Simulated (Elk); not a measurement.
# Which kernel shows the exciton? All-electron spectra of BaF2 (Frankdicksonite), part 2 of 2

Aim: the absorption spectrum of BaF2 (Frankdicksonite) from independent particles, RPA, two TDDFT kernels and the Bethe-Salpeter equation.

Elk 11.2.3 (patched build); PBE with a scissors shift, linear response and BSE, all-electron APW+lo. Known limits of the many-body steps: not at the basis limit; bindings not settled in the k mesh.

So far. Step 7 (Bootstrap kernel): ε(0) = 2.58, tallest peak 8.17 at 10.61 eV. Step 8 (Adiabatic LDA kernel): ε(0) = 2.16, tallest peak 4.22 at 12.72 eV.

## (10) BSE

Level of this step: Bethe-Salpeter equation on PBE with a scissors shift, all-electron APW+lo (Elk).

Light makes an electron and a hole together. The Bethe-Salpeter equation adds their screened attraction and their exchange, in a window of bands around the gap.

The input, elk.in:

```
tasks
  185
  186
  187

xctype
  20

rgkmax
  8.5

gmaxvr
  18.0

lmaxapw
  10

lmaxo
  8

nxlo
  2

lorbcnd
  .true.

autolinengy
  .true.

tshift
  .false.

ngridk
  4 4 4

vkloff
  0.05 0.15 0.25

nempty
  10

swidth
  0.00551

scissor
  0.10286

gmaxrf
  2.5

wplot
  374 100 0
  0.0 0.6881

optcomp
  1 1
  2 2
  3 3

nvbse
  4

ncbse
  4

sppath
  './'

avec
  0.0000000000 5.8582454726 5.8582454726
  5.8582454726 0.0000000000 5.8582454726
  5.8582454726 5.8582454726 0.0000000000

atoms
  2
  'Ba.in'
  1
  0.0000000000 0.0000000000 0.0000000000
  'F.in'
  2
  0.2500000000 0.2500000000 0.2500000000
  0.7500000000 0.7500000000 0.7500000000
```

The run is started by

```bash
$ OMP_NUM_THREADS=4 elk > log
```

Numbers of over 12 decimals in the logs are rounded to 6 here.

The log of the run:

```text
┌─────────────────────────────────┐
│ Elk code version 11.2.3 started │
└─────────────────────────────────┘

Info(readinput): the functional depends on the density's gradient
 muffin-tin radial points multiplied by    2.00000
 (not where nrmtscf is given)

┌────────────────────┐
│ Current task : 185 │
└────────────────────┘

Info(writehmlbse): setting up BSE Hamiltonian matrix
Info(hmlxbse): 1 of 64 k-points
Info(hmlxbse): 2 of 64 k-points
[... further progress lines ...]

Info(writehmlbse): BSE Hamiltonian matrix written to HMLBSE.OUT

┌────────────────────┐
│ Current task : 186 │
└────────────────────┘
Info(writeevbse): diagonalising the BSE Hamiltonian matrix

Info(writeevbse):
 BSE eigenvectors and eigenvalues written to EVBSE.OUT
 BSE eigenvalues written to EIGVAL_BSE.OUT

┌────────────────────┐
│ Current task : 187 │
└────────────────────┘

Info(dielectric_bse):
 dielectric tensor written to EPSILON_BSE_ij.OUT
 for components
  i = 1, j = 1
  i = 2, j = 2
  i = 3, j = 3

┌──────────────────┐
│ Elk code stopped │
└──────────────────┘
```

Run time: 85 s. Hardware: 4 threads of Arm Neoverse V2, shared host; peak memory 0.22 GiB.

ε(0) = 1.48, tallest peak 3.25 at 10.36 eV; lowest state 8.422 eV.

The ε₂, BSE has structure finer than the step of the table below, so its rows give means over 0.5 eV, whole bins alone (the curve runs from 0 to 18.7 eV). Peaks (eV: height): 8.41: 2.86, 9.21: 2.58, 10.36: 3.25.

Broadening 0.15 eV; scissors 2.80 eV from TB09; shifted mesh; transition window only; mean of xx, yy and zz. Limits: finite bands, cutoff and mesh; exciton not shown settled in the k mesh. ε₂, BSE against photon energy; means over each step:

```
photon energy (eV)  ε₂, BSE
               0.5   7.7e-4
               1.0  0.00157
               1.5  0.00243
               2.0  0.00337
               2.5  0.00444
               3.0  0.00570
               3.5  0.00723
               4.0  0.00915
               4.5   0.0116
               5.0   0.0150
               5.5   0.0198
               6.0   0.0271
               6.5   0.0393
               7.0   0.0630
               7.5    0.125
               8.0    0.486
               8.5     1.91
               9.0     1.61
               9.5     2.03
              10.0     2.36
              10.5     2.41
              11.0     1.26
              11.5    0.782
              12.0    0.620
              12.5    0.458
              13.0    0.241
              13.5    0.107
              14.0   0.0848
              14.5   0.0302
              15.0   0.0191
              15.5   0.0143
              16.0   0.0113
              16.5  0.00924
              17.0  0.00772
              17.5  0.00655
              18.0  0.00563
```

## (11) BSE, triplet (no exchange term)

elk.in: that of step 10 with these lines changed.

```diff
@@ -65,2 +65,5 @@
 
+hxbse
+  .false.
+
 sppath
```

The run is started by

```bash
$ OMP_NUM_THREADS=4 elk > log
```

The log of the run:

```text
┌─────────────────────────────────┐
│ Elk code version 11.2.3 started │
└─────────────────────────────────┘

Info(readinput): the functional depends on the density's gradient
 muffin-tin radial points multiplied by    2.00000
 (not where nrmtscf is given)

┌────────────────────┐
│ Current task : 185 │
└────────────────────┘

Info(writehmlbse): setting up BSE Hamiltonian matrix
Info(hmldbse): 1 of 64 k-points
Info(hmldbse): 2 of 64 k-points
[... further progress lines ...]

Info(writehmlbse): BSE Hamiltonian matrix written to HMLBSE.OUT

┌────────────────────┐
│ Current task : 186 │
└────────────────────┘
Info(writeevbse): diagonalising the BSE Hamiltonian matrix

Info(writeevbse):
 BSE eigenvectors and eigenvalues written to EVBSE.OUT
 BSE eigenvalues written to EIGVAL_BSE.OUT

┌────────────────────┐
│ Current task : 187 │
└────────────────────┘

Info(dielectric_bse):
 dielectric tensor written to EPSILON_BSE_ij.OUT
 for components
  i = 1, j = 1
  i = 2, j = 2
  i = 3, j = 3

┌──────────────────┐
│ Elk code stopped │
└──────────────────┘
```

Run time: 67 s. Hardware: 4 threads; peak memory 0.21 GiB; 4.5 min of CPU time.

The lowest triplet lies at 8.342 eV; without spin-orbit coupling triplets are dark, so no spectrum is read.

## (12) BSE, no direct term

elk.in: that of step 11 with these lines changed.

```diff
@@ -65,3 +65,3 @@
 
-hxbse
+hdbse
   .false.
```

The run is started by

```bash
$ OMP_NUM_THREADS=4 elk > log
```

The log of the run:

```text
┌─────────────────────────────────┐
│ Elk code version 11.2.3 started │
└─────────────────────────────────┘

Info(readinput): the functional depends on the density's gradient
 muffin-tin radial points multiplied by    2.00000
 (not where nrmtscf is given)

┌────────────────────┐
│ Current task : 185 │
└────────────────────┘

Info(writehmlbse): setting up BSE Hamiltonian matrix
Info(hmlxbse): 1 of 64 k-points
Info(hmlxbse): 3 of 64 k-points
[... further progress lines ...]

Info(writehmlbse): BSE Hamiltonian matrix written to HMLBSE.OUT

┌────────────────────┐
│ Current task : 186 │
└────────────────────┘
Info(writeevbse): diagonalising the BSE Hamiltonian matrix

Info(writeevbse):
 BSE eigenvectors and eigenvalues written to EVBSE.OUT
 BSE eigenvalues written to EIGVAL_BSE.OUT

┌────────────────────┐
│ Current task : 187 │
└────────────────────┘

Info(dielectric_bse):
 dielectric tensor written to EPSILON_BSE_ij.OUT
 for components
  i = 1, j = 1
  i = 2, j = 2
  i = 3, j = 3

┌──────────────────┐
│ Elk code stopped │
└──────────────────┘
```

Elapsed: 21 s, on 4 threads; peak memory 0.22 GiB.

ε(0) = 1.38, tallest peak 3.60 at 12.92 eV; lowest state 9.800 eV.

## (13) BSE, fewer transitions

elk.in: that of step 12 with these lines changed.

```diff
@@ -60,9 +60,6 @@
 nvbse
-  4
+  3
 
 ncbse
-  4
-
-hdbse
-  .false.
+  3
```

The run is started by

```bash
$ OMP_NUM_THREADS=4 elk > log
```

The log of the run:

```text
┌─────────────────────────────────┐
│ Elk code version 11.2.3 started │
└─────────────────────────────────┘

Info(readinput): the functional depends on the density's gradient
 muffin-tin radial points multiplied by    2.00000
 (not where nrmtscf is given)

┌────────────────────┐
│ Current task : 185 │
└────────────────────┘

Info(writehmlbse): setting up BSE Hamiltonian matrix
Info(hmlxbse): 1 of 64 k-points
Info(hmlxbse): 2 of 64 k-points
[... further progress lines ...]

Info(writehmlbse): BSE Hamiltonian matrix written to HMLBSE.OUT

┌────────────────────┐
│ Current task : 186 │
└────────────────────┘
Info(writeevbse): diagonalising the BSE Hamiltonian matrix

Info(writeevbse):
 BSE eigenvectors and eigenvalues written to EVBSE.OUT
 BSE eigenvalues written to EIGVAL_BSE.OUT

┌────────────────────┐
│ Current task : 187 │
└────────────────────┘

Info(dielectric_bse):
 dielectric tensor written to EPSILON_BSE_ij.OUT
 for components
  i = 1, j = 1
  i = 2, j = 2
  i = 3, j = 3

┌──────────────────┐
│ Elk code stopped │
└──────────────────┘
```

It took 58 s on 4 threads; peak memory 0.2 GiB; 4.3 min of CPU time.

ε(0) = 1.30, tallest peak 2.75 at 10.66 eV; lowest state 8.485 eV.

## (14) BSE, beyond Tamm-Dancoff

elk.in: that of step 13 with these lines changed.

```diff
@@ -60,6 +60,9 @@
 nvbse
-  3
+  4
 
 ncbse
-  3
+  4
+
+bsefull
+  .true.
```

The run is started by

```bash
$ OMP_NUM_THREADS=4 elk > log
```

The log of the run:

```text
┌─────────────────────────────────┐
│ Elk code version 11.2.3 started │
└─────────────────────────────────┘

Info(readinput): the functional depends on the density's gradient
 muffin-tin radial points multiplied by    2.00000
 (not where nrmtscf is given)

┌────────────────────┐
│ Current task : 185 │
└────────────────────┘

Info(writehmlbse): setting up BSE Hamiltonian matrix
Info(hmlxbse): 1 of 64 k-points
Info(hmlxbse): 2 of 64 k-points
[... further progress lines ...]

Info(writehmlbse): BSE Hamiltonian matrix written to HMLBSE.OUT

┌────────────────────┐
│ Current task : 186 │
└────────────────────┘
Info(writeevbse): diagonalising the BSE Hamiltonian matrix

Info(writeevbse):
 BSE eigenvectors and eigenvalues written to EVBSE.OUT
 BSE eigenvalues written to EIGVAL_BSE.OUT

┌────────────────────┐
│ Current task : 187 │
└────────────────────┘

Info(dielectric_bse):
 dielectric tensor written to EPSILON_BSE_ij.OUT
 for components
  i = 1, j = 1
  i = 2, j = 2
  i = 3, j = 3

┌──────────────────┐
│ Elk code stopped │
└──────────────────┘
```

Run time: 3 min. Hardware: 4 threads; peak memory 0.29 GiB; 10 min of CPU time.

ε(0) = 1.48, tallest peak 3.24 at 10.36 eV; lowest state 8.421 eV.

## (15) BSE, a keyword of another program

elk.in: that of step 14 with these lines changed.

```diff
@@ -65,4 +65,4 @@
 
-bsefull
-  .true.
+nbandso
+  4
```

The run is started by

```bash
$ OMP_NUM_THREADS=4 elk > log
```

The log of the run:

```text
┌─────────────────────────────────┐
│ Elk code version 11.2.3 started │
└─────────────────────────────────┘

Error(readinput): invalid block name : nbandso
```

Run time: 0.01 s. Hardware: 4 threads; peak memory 0.05 GiB.

The run stopped with an error after 0.01 s.

The program's words: Error(readinput): invalid block name : nbandso

The fault put into this input: a keyword that this program doesn't know.

## (16) The spectra together

All on the shifted 4×4×4 mesh, broadened by 0.15 eV. Times are wall times on 4 threads of Arm Neoverse V2, shared host, good to a factor of about two. BSE times leave out the screening step.

```
                          level  ε(0)  tallest peak (eV)  height  lowest state (eV)  binding (eV)   time
          independent particles  2.22              12.72    4.14                  -             -  2.7 s
          RPA with local fields  2.09              12.72    3.98                  -             -  9.9 s
               bootstrap kernel  2.58              10.61    8.17                  -             -   10 s
           adiabatic LDA kernel  2.16              12.72    4.22                  -             -   12 s
                            BSE  1.48              10.36    3.25              8.422         1.373   85 s
BSE, triplet (no exchange term)     -                  -       -              8.342         1.453   67 s
            BSE, no direct term  1.38              12.92    3.60              9.800        -0.005   21 s
         BSE, fewer transitions  1.30              10.66    2.75              8.485         1.310   58 s
       BSE, beyond Tamm-Dancoff  1.48              10.36    3.24              8.421         1.373  3 min
```

## (17) Summary of results

| Item | Value |
| --- | --- |
| PBE gap | 6.85 eV |
| TB09 gap | 9.58 eV (loop not fully converged; the shift rests on it) |
| lowest exciton, BSE | 8.42 eV (not settled in the k mesh) |
| kernel nearest to BSE | bootstrap kernel |

Judged by the weight under ε₂ up to 1 eV above the direct gap, bootstrap kernel comes nearest to BSE (87 % of it); the others hold 12 % (adiabatic LDA kernel), 12 % (independent particles) and 11 % (RPA with local fields). BSE puts the lowest exciton at 8.42 eV, 1.37 eV under the least direct gap on this mesh; one mesh cell's Coulomb term is 1.25 eV, so the binding is not shown settled. Local fields lower ε(0) from 2.22 to 2.09. BSE gives 1.48 from its narrow window of bands, against 1.38 without the direct term. No kernel puts its tallest peak under the direct gap; smaller peaks under it are not judged by this test. The variant «triplet (no exchange term)» moves the lowest state by −0.080 eV. The variant «no direct term» moves the lowest state by +1.378 eV. The variant «fewer transitions» moves the lowest state by +0.063 eV. The variant «beyond Tamm-Dancoff» moves the lowest state by under 1 meV. The mesh is coarse, so peak shapes are jagged and only trends between levels carry over. The shifted mesh breaks the symmetry, so axes that should agree can differ.

[Paths, hosts, dates, memory and timing lines, banners, echoed tables and standing remarks are left out of the program output.]

[Logs are printed without paths, hosts, clocks, repeated set-up lines and the standing remarks that a program may print on its own settings, such as how far it seeks lower states.]

[Runs of the session that timed out or met a known fault of the program may be left out.]

[Hosts, paths, dates, database ids (printed as entryN), source tags and the programs' standing remarks are cut or masked in the printed files.]
